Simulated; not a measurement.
# Monolayer Bi2TeSe2: surface electronic structure

Wanted: the bands by layer, the work function or ionisation potential, and valence spectra of monolayer Bi2TeSe2.

Method: DFT, PBEsol, plane-wave PAW, default files, scalar-relativistic, in the first sound run; inputs show where later runs differ.

Most raw output is cut from this account.

### Step 1. Set-up

The cell holds 5 atoms: 2 Se, 2 Bi and 1 Te. Cell: a = 4.183 Å, b = 4.183 Å, c = 22.094 Å, α = 90.0°, β = 90.0°, γ = 120.0°. It derives from Bi2TeSe2. How the cell was made: sheets cut from a layered crystal; 1 sheet. Regions: L1, 1 atom (1 Se); L2, 1 atom (1 Bi); L3, 1 atom (1 Te); rest, 2 atoms (1 Bi and 1 Se). Vacuum lies along c.

### Step 2. Relaxation

Levels and vacuum steps follow bond lengths, so the atoms are relaxed first. A dispersion term is on.

File input.yaml:

```yaml
crystal:
  lattice:
    - [4.183, 0.0, 0.0]
    - [-2.0915, 3.622584264, 0.0]
    - [0.0, 0.0, 22.0938882666]
  atoms:
    - { symbol: Se, position: [0.333333333, 0.666666667, 0.660539607] }
    - { symbol: Bi, position: [0.0, 0.0, 0.585360298] }
    - { symbol: Te, position: [0.666666667, 0.333333333, 0.5] }
    - { symbol: Bi, position: [0.333333333, 0.666666667, 0.414639702] }
    - { symbol: Se, position: [0.0, 0.0, 0.339460393] }
kpoints:
  mp_grid: { grid: [6, 6, 1] }
scf:
  occupations: { method: fermi_dirac, width: 0.02 }
  n_extra_bands: 8
hamiltonian:
  xc: pbesol
  pseudopotentials: { kind: paw }
  dispersion: d3bj
output:
  forces: true
  write_potential: true
  volumetric_format: []
relax:
  f_tol: 0.03
  max_steps: 45
  cell: { fix: [c, alpha, beta] }
```

On the command line:

```bash
$ dft run input.yaml --threads 4 --pin off --max-ram 12288MiB --backend cpu --events-out ev --progress --plain --runs-dir out
```

Run time: 12 s. Hardware: 4 threads of Intel Xeon Platinum 8259CL at 2.50GHz (Skylake/Cascade Lake), shared host; peak memory 0.92 GiB; 43 s of CPU time.

Relaxation path:

```
step  energy less that of the first step (eV)  largest force component (eV/Å)  pressure (GPa)  volume (Å³)
   1                                   0.0000                          1.8009            0.01       334.79
   2                                  -0.2606                          0.5244            0.33       336.06
   3                                  -0.3180                          0.0653           -0.24       327.76
   4                                  -0.3204                          0.0095           -0.06       327.13
   5                                  -0.3206                          0.0017           -0.01       326.62
  6*                                  -0.3200                          0.0017           -0.01       326.62
```

Relaxation steps marked * repeat the geometry before them on a plane-wave basis chosen anew for their cell, so energy and pressure can jump there.

The run keeps the 12 symmetry operations that it works with, so distortions that break them were not tested.

| cell as run | before | after | change |
| --- | --- | --- | --- |
| a (Å) | 4.183 | 4.132 | -1.2 % |
| b (Å) | 4.183 | 4.132 | -1.2 % |

The atoms that moved most (Å, along periodic axes as changes of fractional coordinates times the final cell, across vacuum about the mean position):

```csv
atom,dx,dy,dz,length
Bi4,0.000,0.000,-0.216,0.216
Bi2,0.000,0.000,0.216,0.216
Se1,0.000,0.000,0.095,0.095
Se5,0.000,0.000,-0.095,0.095
```

The relaxed structure:

```xyz
5
Lattice="4.1316 0.0000 0.0000 -2.0658 3.5781 0.0000 0.0000 0.0000 22.0939" Properties=species:S:1:pos:R:3
Se    0.0000    2.3854   14.6884
Bi    0.0000    0.0000   13.1485
Te    2.0658    1.1927   11.0469
Bi    0.0000    2.3854    8.9454
Se    0.0000    0.0000    7.4055
```

Numbers from this step:

| Item | Value |
| --- | --- |
| free energy | -42236.8356 eV |
| Fermi energy | 1.361 eV |
| symmetry operations | 12 |
| pressure | -0.01071 GPa |
| gap on the k-mesh | 1.235 eV |
| ionisation potential, upper face | 5.883 eV |
| upper vacuum level less the lowest empty level (Kohn–Sham affinity) | 4.647 eV |
| ionisation potential, lower face | 5.883 eV |

The relaxation ends with a largest force component of 0.0017 eV/Å.

### Step 3. Bands by layer

The main run: bands along the zone's path, the projected DOS and the planar potential.

File input.yaml:

```yaml
crystal:
  lattice:
    - [4.1316475663, 0.0, 0.0]
    - [-2.0658237831, 3.5781117519, 0.0]
    - [0.0, 0.0, 22.0938882666]
  atoms:
    - { symbol: Se, position: [0.3333333333, 0.6666666667, 0.6648183468] }
    - { symbol: Bi, position: [0.0, 0.0, 0.5951195133] }
    - { symbol: Te, position: [0.6666666667, 0.3333333333, 0.5] }
    - { symbol: Bi, position: [0.3333333333, 0.6666666667, 0.4048804867] }
    - { symbol: Se, position: [0.0, 0.0, 0.3351816532] }
kpoints:
  mp_grid: { grid: [6, 6, 1] }
scf:
  occupations: { method: fermi_dirac, width: 0.02 }
  n_extra_bands: 10
hamiltonian:
  xc: pbesol
  pseudopotentials: { kind: paw }
output:
  forces: true
  write_potential: true
  volumetric_format: []
  efg: { contact_densities: true }
  dos:
    projected: true
    de: 0.05
    e_range: [-30, 12]
    method: { smearing: { sigma: 0.12, scheme: gaussian } }
  eigenstates:
    kpoints:
      - [0.33333333, 0.33333333, 0.0]
      - [0.31666667, 0.31666667, 0.0]
      - [0.3, 0.3, 0.0]
      - [0.28333333, 0.28333333, 0.0]
      - [0.26666667, 0.26666667, 0.0]
      - [0.25, 0.25, 0.0]
      # [... 40 more points ...]
      - [0.36666667, 0.26666667, 0.0]
      - [0.35, 0.3, 0.0]
    e_range: [-8.0, 6.0]
    unfold:
      supercell_matrix: [[1, 0, 0], [0, 1, 0], [0, 0, 1]]
      layers:
        axis: 3
        edges: [0.154136, 0.434332, 0.434432, 0.565567, 0.565667, 0.845863]
```

It took 12 s on 4 threads; peak memory 1 GiB.

Numbers from this step:

| Quantity | Value |
| --- | --- |
| free energy | -42235.2710 eV |
| zero of energy | valence-band maximum |
| share of occupied states in no projected shell | 0.0042 of the occupied states in the window |
| ionisation potential, upper face | 5.851 eV |
| upper vacuum level less the lowest empty level (Kohn–Sham affinity) | 4.648 eV |
| ionisation potential, lower face | 5.851 eV |
| gap on the path | 1.203 eV |

A(k,E), total over k along the path and E. Zero: valence-band maximum.

Ten even steps from '_' (0.0 eV⁻¹) to '@' (5.7 eV⁻¹), each cell a mean:
```
++++++++++==::..__________________::==--::..........--::==++
....::::....--==--..__________..::::--==++======++**==--....
________::::..__::--::______::----==------------::..________
....______..::::::==++##**##==----..........________..::::..
++++**##**++++++--::::..::..--======++++++++++++++======++++
..........::::--==++====++++==--::::............::----......
________________....----::--::::::::::::::::::::..__________
________________________..__________________________________
______________......................________________________
----------========**############**======--........::::------
::----====----::--::--==++==--....--::::--==++++++==----::::
::::....____..--==++##@@@@@@%%**==--====::::::::::::::::::::
____..::::--====++##++------==****++==------------::..______
==--::..--++++====::::______::::--==++++====--------==++====
..::++##++--..--::..__________..::..::::----==----------::..
====::....--==::__________________::....::::----====++======
----======::________________________..::..__________..::----
::::..__________________________________..::::::::::::::::::
____________________________________________________________
____________________________________________________________
____________________________________________________________
____________________________________________________________
```
Columns: k along the path (Å⁻¹) from 0 to 2.40; rows upwards: E (eV) from -7.06 to 4.98.

A(k,E), top over k along the path and E. Zero: valence-band maximum.

Values in eV⁻¹, 12 rows by 16 columns, each cell a mean:
```
0.78 0.85 0.67 0.61 0.33 0.08 0.07 0.07 0.19 0.54 0.72 0.59 0.52 0.70 0.69 0.74
0.12 0.12 0.33 0.37 0.62 0.66 0.47 0.56 0.62 0.61 0.44 0.43 0.46 0.27 0.18 0.12
1.02 1.05 1.06 0.88 0.75 0.69 0.90 0.84 0.89 0.76 0.73 0.72 0.72 0.86 1.00 1.01
0.07 0.07 0.10 0.30 0.44 0.66 0.64 0.60 0.42 0.40 0.39 0.39 0.39 0.25 0.09 0.07
0.05 0.06 0.09 0.19 0.37 0.31 0.16 0.23 0.29 0.20 0.08 0.06 0.05 0.06 0.06 0.05
0.59 0.69 0.79 0.73 0.60 0.89 1.20 1.03 0.70 0.67 0.63 0.64 0.61 0.63 0.64 0.59
0.32 0.30 0.39 0.59 1.06 1.57 1.71 1.68 1.45 1.01 0.83 0.66 0.65 0.52 0.29 0.31
0.80 0.84 1.00 0.97 0.86 0.38 0.12 0.23 0.58 0.84 0.90 0.96 0.83 0.85 0.89 0.81
0.82 0.66 0.61 0.56 0.21 0.03 0.02 0.02 0.10 0.34 0.40 0.47 0.63 0.69 0.80 0.84
0.40 0.44 0.16 0.04 0.02 0.01 0.01 0.01 0.02 0.03 0.21 0.27 0.26 0.27 0.32 0.38
0.02 0.02 0.02 0.01 0.01 0.01 0.01 0.01 0.01 0.01 0.01 0.02 0.03 0.03 0.02 0.02
0.01 0.01 0.01 0.01 0.01 0.00 0.00 0.00 0.01 0.01 0.01 0.01 0.01 0.01 0.01 0.01
```
Columns: k along the path (Å⁻¹) from 0 to 2.40; rows upwards: E (eV) from -7.06 to 4.98.

A(k,E), middle over k along the path and E. Zero: valence-band maximum.

Ten even steps from '0' (0.00 eV⁻¹) to '9' (2.17 eV⁻¹), each cell a mean:
```
444443200000000003432111124234
011211243100000122245544563210
000011002220002223332333200000
100000122345553231000000000111
233332222111212322222233322222
000001112333333111000000111000
000000000123232111111111000000
000000000000100000000000000000
000000011111111110000000000000
333334444679997765553211122333
233443333222122112223555543322
221000122222223321222222222222
000112332323332342111111110000
111123212220001113332211112211
013421132100000011122333322210
342013420000000002111122233333
444542000000000000121000001244
111000000000000000001222222211
000000000000000000000000000000
000000000000000000000000000000
000000000000000000000000000000
000000000000000000000000000000
```
Columns: k along the path (Å⁻¹) from 0 to 2.40; rows upwards: E (eV) from -7.06 to 4.98.

Peaks of A(k,E) at the labelled points: for each region the eleven nearest the zero at most, each over 6 % of that point's highest, and the highest may be left out; weight and spread sum the levels within three half widths or 0.3 eV, so near peaks share levels. Peaks of the spectral function, the first 40 of 87 rows:

| point | weight on | E (eV) | A (1/eV) | weight near the peak | rms spread of levels (eV) |
| --- | --- | --- | --- | --- | --- |
| K | total | -4.46 | 3.366 | 1 | 0 |
| K | total | -3.82 | 6.667 | 2 | 0 |
| K | total | -3.4 | 3.649 | 1 | 0 |
| K | total | -2.5 | 6.476 | 2 | 0 |
| K | total | -1.26 | 3.336 | 1 | 0 |
| K | total | -0.46 | 6.43 | 2 | 0 |
| K | total | 2.26 | 3.438 | 1 | 0 |
| K | total | 2.78 | 6.501 | 2 | 0 |
| K | total | 4.56 | 3.567 | 1 | 0 |
| K | total | 4.96 | 6.569 | 2 | 0 |
| K | top | -4.46 | 1.232 | 0.371 | 0 |
| K | top | -3.82 | 1.606 | 0.463 | 0 |
| K | top | -3.4 | 1.636 | 0.474 | 0 |
| K | top | -2.5 | 2.775 | 0.86 | 0 |
| K | top | -1.26 | 1.007 | 0.299 | 0 |
| K | top | -0.46 | 2.012 | 0.625 | 0 |
| K | top | 2.26 | 1.478 | 0.434 | 0 |
| K | top | 2.78 | 2.526 | 0.776 | 0 |
| K | top | 4.56 | 1.265 | 0.356 | 0 |
| K | top | 4.96 | 2.236 | 0.68 | 0 |
| K | middle | -4.44 | 0.901 | 0.257 | 0 |
| K | middle | -3.82 | 3.453 | 1.073 | 0 |
| K | middle | -2.5 | 0.924 | 0.279 | 0 |
| K | middle | -1.26 | 1.321 | 0.401 | 0 |
| K | middle | -0.46 | 2.404 | 0.749 | 0 |
| K | middle | 2.26 | 0.48 | 0.132 | 0 |
| K | middle | 2.78 | 1.444 | 0.447 | 0 |
| K | middle | 4.56 | 1.035 | 0.287 | 0 |
| K | middle | 4.96 | 2.093 | 0.64 | 0 |
| Γ | total | -1.9 | 3.51 | 1 | 0 |
| Γ | total | -1.2 | 12.12 | 4 | 0.028 |
| Γ | total | -0.72 | 4.304 | 2 | 0.138 |
| Γ | total | -0.46 | 4.33 | 2 | 0.138 |
| Γ | total | -0.12 | 6.868 | 2 | 0 |
| Γ | total | 1.24 | 3.399 | 1 | 0 |
| Γ | total | 2.04 | 6.57 | 2 | 0 |
| Γ | total | 2.86 | 4.689 | 3 | 0.095 |
| Γ | total | 3.02 | 7.107 | 3 | 0.095 |
| Γ | top | -1.9 | 0.998 | 0.269 | 0 |
| Γ | top | -1.2 | 5.593 | 1.857 | 0.028 |

The DOS has structure finer than the step of the table below, so its rows give means over 2 eV, whole bins alone (the curve runs from -24.4 to 6.06 eV). Peaks (eV: height): total -22.5: 85.3; Se 4p -2.5: 4.05, -2.0: 3.43, -1.1: 3.14, -0.2: 4.02; Bi 6p -2.5: 2.69, 2.4: 3.96, 2.7: 3.94, 4.5: 2.77; Te 5p -3.7: 1.33, -1.1: 1.81, -0.2: 2.94, 4.5: 1.37; Bi 6s -12.1: 1.02, -10.7: 1.17, -10.2: 2.24, -9.4: 2.10.

DOS against E, zero at the valence-band maximum; means over each step; 7 of 8 lines; values in states/eV/cell:

| E (eV) | total | Se 4p | Bi 6p | Te 5p | Bi 6s | Se 4s | Te 5s |
| --- | --- | --- | --- | --- | --- | --- | --- |
| -22 | 10.00 | 0.00670 | 7.4e-4 | 0.00326 | 5.6e-5 | 0.00442 | 0.00123 |
| -20 | 0 | 0 | 0 | 0 | 0 | 0 | 0 |
| -18 | 0 | 0 | 0 | 0 | 0 | 0 | 0 |
| -16 | 0 | 0 | 0 | 0 | 0 | 0 | 0 |
| -14 | 0.414 | 0.0110 | 0.0243 | 0.00785 | 0.146 | 0.203 | 0.0212 |
| -12 | 1.87 | 0.0324 | 0.194 | 0.0179 | 0.324 | 1.15 | 0.153 |
| -10 | 2.20 | 0.0930 | 0.110 | 0.0701 | 1.03 | 0.370 | 0.518 |
| -8 | 0.512 | 0.0264 | 0.0190 | 0.00409 | 0.231 | 0.0683 | 0.161 |
| -6 | 0.00231 | 4.6e-4 | 0.00102 | 7.5e-4 | 0 | 6.2e-5 | 0 |
| -4 | 2.37 | 0.757 | 0.968 | 0.548 | 0.0175 | 0.0327 | 0.0253 |
| -2 | 4.11 | 2.19 | 1.10 | 0.634 | 0.0461 | 0.0605 | 0.0376 |
| 0 | 2.52 | 1.30 | 0.0727 | 0.937 | 0.166 | 0.00387 | 0.00147 |
| 2 | 3.10 | 1.00 | 1.75 | 0.0353 | 0.0254 | 0.0593 | 0.0690 |
| 4 | 2.91 | 0.392 | 1.33 | 0.591 | 0.00426 | 0.0360 | 0.00568 |

Simulated valence spectra by photon energy, shown to 13 eV, since a deeper line would dwarf them at some energies; the 100 % can be that line's tail at the edge; this run's widths, added to any smearing of the DOS itself: Gaussian 0.6 eV, Lorentzian 0.2 eV. Table of intensity by binding energy, zero at the valence-band maximum; values in % of the maximum within 13 eV:

| binding energy (eV) | 21.2 eV | 100 eV | 1486.7 eV | 5414.7 eV |
| --- | --- | --- | --- | --- |
| -1.0 | 3.18 | 1.51 | 3.29 | 2.43 |
| -0.5 | 12.2 | 4.74 | 12.3 | 8.80 |
| 0.0 | 64.5 | 23.4 | 64.8 | 46.4 |
| 0.5 | 97.8 | 35.4 | 97.4 | 68.5 |
| 1.0 | 79.0 | 29.1 | 75.4 | 50.6 |
| 1.5 | 80.0 | 31.7 | 72.3 | 51.5 |
| 2.0 | 94.3 | 39.0 | 83.1 | 64.6 |
| 2.5 | 95.6 | 40.2 | 83.4 | 67.7 |
| 3.0 | 78.1 | 32.6 | 69.0 | 59.8 |
| 3.5 | 71.2 | 28.8 | 62.7 | 57.2 |
| 4.0 | 39.3 | 15.7 | 35.3 | 33.9 |
| 4.5 | 30.2 | 12.4 | 27.4 | 27.1 |
| 5.0 | 10.7 | 4.98 | 10.1 | 10.0 |
| 5.5 | 2.54 | 1.87 | 2.89 | 2.81 |
| 6.0 | 1.32 | 1.53 | 1.93 | 1.94 |
| 6.5 | 0.944 | 1.60 | 1.83 | 1.94 |
| 7.0 | 0.842 | 2.24 | 2.52 | 2.95 |
| 7.5 | 1.44 | 6.26 | 7.53 | 9.77 |
| 8.0 | 2.49 | 12.0 | 14.9 | 19.9 |
| 8.5 | 3.51 | 15.7 | 20.4 | 27.7 |
| 9.0 | 5.61 | 25.7 | 33.3 | 45.0 |
| 9.5 | 9.45 | 44.3 | 57.2 | 77.5 |
| 10.0 | 5.01 | 35.9 | 49.5 | 68.3 |
| 10.5 | - | 42.1 | 54.9 | 74.9 |
| 11.0 | - | 52.7 | 57.4 | 74.5 |
| 11.5 | - | 41.5 | 38.1 | 46.1 |
| 12.0 | - | 91.7 | 78.1 | 90.8 |
| 12.5 | - | 83.2 | 73.8 | 87.6 |

Maxima picked by a test of local sharpness, so broad peaks and shoulders can be missing; peaks within 0.45 eV of a curve's cut are left out. Valence peaks, by row:

| photon energy (eV) | binding energy (eV) | height (% of the maximum within 13 eV) | main shell | its share (%) |
| --- | --- | --- | --- | --- |
| 21.2 | 9.514 | 9.544 | Bi 6s | 42 |
| 21.2 | 2.314 | 98.47 | Se 4p | 63.85 |
| 21.2 | 0.4144 | 100 | Se 4p | 65.15 |
| 100 | 22.51 | 5652 | Bi 5d | 99.98 |
| 100 | 12.16 | 100 | Se 4s | 90.68 |
| 100 | 10.86 | 54.59 | Se 4s | 45.46 |
| 100 | 9.564 | 44.78 | Se 4s | 47.76 |
| 100 | 2.314 | 41.22 | Se 4p | 54.15 |
| 100 | 0.4144 | 36.16 | Se 4p | 63.97 |
| 1487 | 22.51 | 2625 | Bi 5d | 99.96 |
| 1487 | 12.16 | 85.7 | Se 4s | 82.29 |
| 1487 | 10.81 | 62.09 | Te 5s | 39.31 |
| 1487 | 9.564 | 58.01 | Bi 6s | 36.36 |
| 1487 | 2.264 | 85.89 | Se 4p | 61.3 |
| 1487 | 0.4144 | 100 | Se 4p | 54.35 |
| 5415 | 22.51 | 2253 | Bi 5d | 99.96 |
| 5415 | 12.16 | 100 | Se 4s | 77.49 |
| 5415 | 10.76 | 82 | Te 5s | 38.09 |
| 5415 | 9.564 | 78.58 | Bi 6s | 46.15 |
| 5415 | 3.264 | 60.55 | Bi 6p | 45.78 |
| 5415 | 2.364 | 68.36 | Bi 6p | 41.86 |
| 5415 | 0.3644 | 70.83 | Te 5p | 44.07 |

From the valence-band maximum. Planar mean, electrostatic potential against z:

z (Å), planar mean, electrostatic potential (eV) and a bar from the least value:
```
        0        5.9 ##############################
        1        5.9 ##############################
        2        5.9 ##############################
        3        5.9 ##############################
        4        5.8 ##############################
        5        5.8 ##############################
        6        5.3 #############################
        7       -0.2 ####################
        8       -3.5 ##############
        9      -12.0 
       10       -0.5 ###################
       11        1.9 #######################
       12       -0.7 ###################
       13      -11.5 #
       14       -4.0 #############
       15       -0.6 ###################
       16        5.1 #############################
       17        5.8 ##############################
       18        5.8 ##############################
       19        5.9 ##############################
       20        5.9 ##############################
       21        5.9 ##############################
```

[end of part 1 of 2]

[Logs are printed without paths, hosts, clocks, repeated set-up lines and the standing remarks that a program may print on its own settings, such as how far it seeks lower states.]

[Hosts, paths, dates, database ids (printed as entryN), source tags and the programs' standing remarks are cut or masked in the printed files.]

[Maps of the electrostatic potential energy from the program leave out the sawtooth potential of an applied field or a dipole correction, so their vacuum need not be flat; work functions include it.]
